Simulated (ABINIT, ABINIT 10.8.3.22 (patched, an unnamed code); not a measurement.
## A GW chain in ABINIT: Be2C (Fm-3m)

How does a plane-wave GW calculation on Be2C (Fm-3m) run from the first input to the gap?

Program: ABINIT 10.8.3.22 (patched build). Level of theory: PBE and many-body steps on it, plane waves. Results are calculated unless marked as measured.

The database entry behind the starting cell differs from later determinations by our own check (0.1 to 0.3 % short, probably kX units), so it need not match the best structure at ambient conditions.

### Step 1. The structure

The structure is cubic, space group Fm-3m (No. 225). The conventional cell has a = 4.330 Å, b = 4.330 Å, c = 4.330 Å, α = 90.00°, β = 90.00°, γ = 90.00°. Nearest to Be lie 4 C at 1.87 Å. C has 8 Be at 1.87 Å nearest. Farther neighbours are not listed.

The cell and positions come from the Crystallography Open Database and are kept as given unless a step says otherwise.

### Step 2. Ground state

This step: ABINIT 10.8.3.22 (patched build); DFT, PBE, plane waves, norm-conserving pseudopotentials.

The ground-state density comes first.

Input file run.abi:

```
acell 3*1.0 Angstrom
rprim 
  -0.000000000000 2.165000000000 2.165000000000
  2.165000000000 0.000000000000 2.165000000000
  2.165000000000 2.165000000000 -0.000000000000
ntypat 2
znucl 4 6
natom 3
typat 1 1 2
xred 
  0.250000000000 0.250000000000 0.250000000000
  0.750000000000 0.750000000000 0.750000000000
  0.000000000000 0.000000000000 0.000000000000
pp_dirpath "pseudos"
pseudos "Be.upf, C.upf"
ecut 38
ngkpt 8 8 8
nshiftk 1
shiftk 0 0 0
kptopt 1
chksymbreak 0
nband 11
occopt 1
tolvrs 1e-10
nstep 60
prtwf 0
optforces 0
optstress 0
indata_prefix "in"
outdata_prefix "out"
tmpdata_prefix "tmp"
```

Command:

```
abinit run.abi > log
```

Numbers of over 12 decimals in the logs are rounded to 6 here.

The log of the run:

```text
.Version 10.8.3.22 of ABINIT. v10.8.2 released Aug 2026.

 Symmetries : space group Fm -3 m (#225); Bravais cF (face-center cubic)
================================================================================
 Values of the parameters that define the memory need of the present run
     intxc =       0    ionmov =       0      iscf =       7    lmnmax =       4
     lnmax =       4     mgfft =      36  mpssoang =       2    mqgrid =    3001
     natom =       3  nloc_mem =       1    nspden =       1   nspinor =       1
    nsppol =       1      nsym =      48    n1xccc =    2501    ntypat =       2
    occopt =       1   xclevel =       2
-    mband =          11        mffmem =           1         mkmem =          29
       mpw =        1543          nfft =       46656          nkpt =          29
================================================================================
  Rough estimation (10% accuracy) of disk space for files :
================================================================================

--------------------------------------------------------------------------------
------------- Echo of variables that govern the present computation ------------
--------------------------------------------------------------------------------
 -outvars: echo values of preprocessed input variables --------
            acell      1.8897261259E+00  1.8897261259E+00  1.8897261259E+00 Bohr

      chksymbreak           0
             ecut      3.80000000E+01 Hartree
-          fftalg         112

              ixc     -101130
              kpt      0.00000000E+00  0.00000000E+00  0.00000000E+00
                       1.25000000E-01  0.00000000E+00  0.00000000E+00
                       2.50000000E-01  0.00000000E+00  0.00000000E+00
                       3.75000000E-01  0.00000000E+00  0.00000000E+00
                       5.00000000E-01  0.00000000E+00  0.00000000E+00
                       1.25000000E-01  1.25000000E-01  0.00000000E+00
                       2.50000000E-01  1.25000000E-01  0.00000000E+00
                       3.75000000E-01  1.25000000E-01  0.00000000E+00
                       5.00000000E-01  1.25000000E-01  0.00000000E+00
   [... 18 further rows ...]
                      -3.75000000E-01  5.00000000E-01  1.25000000E-01
                      -2.50000000E-01  5.00000000E-01  2.50000000E-01
         kptrlatt        8    0    0      0    8    0      0    0    8
          kptrlen      4.62872898E+01
P           mkmem          29
            natom           3
            nband          11
            ngfft          36      36      36
             nkpt          29
            nstep          60
             nsym          48
           ntypat           2
              occ      2.000000  2.000000  2.000000  2.000000  2.000000  2.000000
                       0.000000  0.000000  0.000000  0.000000  0.000000
        optforces           0
        optstress           0
            prtwf           0
            rprim     -0.0000000000E+00  2.1650000000E+00  2.1650000000E+00
[...]
spgroup         225

           tolvrs      1.00000000E-10

             xred      2.5000000000E-01  2.5000000000E-01  2.5000000000E-01
[...]
znucl        4.00000    6.00000

================================================================================

 chkinp: Checking input parameters for consistency.

================================================================================
== DATASET  1 ==================================================================
-   mpi_nproc: 1, omp_nthreads: -1 (-1 if OMP is not activated)

--- !DatasetInfo
iteration_state: {dtset: 1, }
dimensions: {natom: 3, nkpt: 29, mband: 11, nsppol: 1, nspinor: 1, nspden: 1, mpw: 1543, }
cutoff_energies: {ecut:  38.0, pawecutdg:  -1.0, }
electrons: {nelect:   1.20000000E+01, charge:   0.00000000E+00, occopt:   1.00000000E+00, tsmear:   1.00000000E-02, }

 Real(R)+Recip(G) space primitive vectors, cartesian coordinates (Bohr,Bohr^-1):
 R(1)=  0.0000000  4.0912571  4.0912571  G(1)= -0.1222118  0.1222118  0.1222118
 R(2)=  4.0912571  0.0000000  4.0912571  G(2)=  0.1222118 -0.1222118  0.1222118
 R(3)=  4.0912571  4.0912571  0.0000000  G(3)=  0.1222118  0.1222118 -0.1222118
 Unit cell volume ucvol=  1.3696207E+02 bohr^3
 Angles (23,13,12)=  6.00000000E+01  6.00000000E+01  6.00000000E+01 degrees

 getcut: wavevector=  0.0000  0.0000  0.0000  ngfft=  36  36  36
         ecut(hartree)=     38.000   => boxcut(ratio)=   2.24220

 getcut : COMMENT -
  Note that boxcut > 2.2 ; recall that boxcut=Gcut(box)/Gcut(sphere) = 2
  is sufficient for exact treatment of convolution.
  Such a large boxcut is a waste : you could raise ecut
  e.g. ecut=   47.760760 Hartrees makes boxcut=2

--- Pseudopotential description ------------------------------------------------
- Be Generated using ONCVPSP code by D. R. Hamann
-  4.00000   4.00000  171031                  znucl, zion, pspdat
12 -101130 1 -1 1358                          pspcod,pspxc,lmax,lloc,mmax
     nproj     2     2
  pspatm : epsatm=    3.09777737
         --- l  ekb(1:nproj) -->
[...]
pspatm: atomic psp has been read  and splines computed

- C Generated using ONCVPSP code by D. R. Hamann
-  6.00000   4.00000  171031                  znucl, zion, pspdat
12 -101130 1 -1 1248                          pspcod,pspxc,lmax,lloc,mmax
     nproj     2     2
  pspatm : epsatm=    4.31346680
         --- l  ekb(1:nproj) -->
[...]
pspatm: atomic psp has been read  and splines computed

   1.26108258E+02                                ecore*ucvol(ha*bohr**3)
--------------------------------------------------------------------------------

_setup2: Arith. and geom. avg. npw (full set) are    1532.420    1532.402

================================================================================

--- !BeginCycle
iteration_state: {dtset: 1, }
solver: {iscf: 7, nstep: 60, nline: 4, wfoptalg: 0, }
tolerances: {tolvrs: 1.00E-10, }

     iter   Etot(hartree)      deltaE(h)  residm     vres2
 ETOT  1  -33.876327774370    -3.388E+01 1.415E-01 2.865E+02
 ETOT  2  -33.937921839514    -6.159E-02 3.205E-03 1.188E+02
 ETOT  3  -33.958810417923    -2.089E-02 2.752E-02 2.634E-01
 ETOT  4  -33.958859486374    -4.907E-05 1.546E-03 5.140E-03
 ETOT  5  -33.958859744607    -2.582E-07 5.796E-04 1.305E-04
 ETOT  6  -33.958859755113    -1.051E-08 1.151E-03 9.206E-07
 ETOT  7  -33.958859755224    -1.107E-10 1.842E-04 3.145E-08
 ETOT  8  -33.958859755230    -6.182E-12 4.699E-04 2.212E-10
 ETOT  9  -33.958859755229     8.029E-13 5.593E-05 4.790E-13

 At SCF step    9       vres2   =  4.79E-13 < tolvrs=  1.00E-10 =>converged.

--- !ResultsGS
iteration_state: {dtset: 1, }
comment   : Summary of ground state results
lattice_vectors:
- [ -0.0000000,   4.0912571,   4.0912571, ]
- [  4.0912571,   0.0000000,   4.0912571, ]
- [  4.0912571,   4.0912571,  -0.0000000, ]
lattice_lengths: [   5.78591,    5.78591,    5.78591, ]
lattice_angles: [ 60.000,  60.000,  60.000, ] # degrees, (23, 13, 12)
lattice_volume:   1.3696207E+02
convergence: {deltae:  8.029E-13, res2:  4.790E-13, residm:  5.593E-05, diffor:  0.000E+00, }
etotal    :  -3.39588598E+01
entropy   :   0.00000000E+00
fermie    :   2.94541807E-01
cartesian_stress_tensor: null
pressure_GPa: null
xred      :
- [  2.5000E-01,   2.5000E-01,   2.5000E-01, Be]
- [  7.5000E-01,   7.5000E-01,   7.5000E-01, Be]
- [  0.0000E+00,   0.0000E+00,   0.0000E+00,  C]
cartesian_forces: null
force_length_stats: {min: null, max: null, mean: null, }

 Integrated electronic density in atomic spheres:
 ------------------------------------------------
 Atom  Sphere_radius  Integrated_density
[...]
3        2.00000          4.16436411
================================================================================

 ----iterations are completed or convergence reached----

 Mean square residual over all n,k,spin=   21.774E-08; max=  55.930E-06
 reduced coordinates (array xred) for    3 atoms
       0.250000000000      0.250000000000      0.250000000000
       0.750000000000      0.750000000000      0.750000000000
       0.000000000000      0.000000000000      0.000000000000
 rms dE/dt=  0.0000E+00; max dE/dt=  0.0000E+00; dE/dt below (all hartree)
    1       0.000000000000      0.000000000000      0.000000000000
    2       0.000000000000      0.000000000000      0.000000000000
    3       0.000000000000      0.000000000000      0.000000000000

 cartesian coordinates (angstrom) at end:
    1      1.082500     1.082500     1.082500
    2      3.247500     3.247500     3.247500
    3      0.000000     0.000000     0.000000
 length scales=  1.889726125908  1.889726125908  1.889726125908 bohr
              =  1.000000000000  1.000000000000  1.000000000000 angstroms
 prteigrs : about to open file out_EIG
 Fermi (or HOMO) energy (hartree) =   0.29454   Average Vxc (hartree)=  -0.43701
 Eigenvalues (hartree) for nkpt=  29  k points:
 kpt#   1, nband= 11, wtk=  0.00195, kpt=  0.0000  0.0000  0.0000 (reduced coord)
  -3.36647   -3.36509   -0.25755    0.29454    0.29454    0.29454    0.44785    0.44785
   0.44785    0.54267    0.77960
 prteigrs : prtvol=0 or 1, do not print more k-points.

--- !EnergyTerms
iteration_state     : {dtset: 1, }
comment             : Components of total free energy in Hartree
kinetic             :  2.17259449550196E+01
hartree             :  4.81700641308866E+00
xc                  : -7.11266703448504E+00
Ewald energy        : -1.87148307518266E+01
psp_core            :  9.20753181585837E-01
local_psp           : -1.75604525481356E+01
non_local_psp       : -1.80346139704760E+01
total_energy        : -3.39588597552291E+01
total_energy_eV     : -9.24067649272639E+02
band_energy         : -1.29967872574034E+01

== END DATASET(S) ==============================================================
================================================================================

 -outvars: echo values of variables after computation  --------
           etotal     -3.3958859755E+01
            nband          11
             nkpt          29
          spgroup         225
 [... the other variables as echoed above ...]

 Calculation completed.
```

Wall time 15 s (1 MPI rank of Arm Neoverse V1, shared host); peak memory 0.07 GiB.

Numbers from this step:

* total energy: -924.0676 eV
* gap: 1.174 eV
* k of the valence top: 0, 0, 0
* k of the conduction bottom: 0.5, 0.5, 0
* least direct gap: 4.172 eV

The gap is indirect, with the least direct gap 3.00 eV higher.

(Continued in part 2 of 3.)

[Paths, hosts, dates, memory and timing lines, banners, echoed tables and standing remarks are left out of the program output.]

[Logs are printed without paths, hosts, clocks, repeated set-up lines and the standing remarks that a program may print on its own settings, such as how far it seeks lower states.]

[Runs of the session that timed out or met a known fault of the program may be left out.]

[Hosts, paths, dates, database ids (printed as entryN), source tags and the programs' standing remarks are cut or masked in the printed files.]

[G0W0 gaps are taken among the corrected bands and points alone; a level outside them can change the order at an edge.]

[Where the unnamed code stands beside ABINIT at settings called matched, ABINIT's density can come from a denser mesh and the files from another edition; pairs whose starting gaps differed by over 0.03 eV were left out, so agreement reads better than it is.]
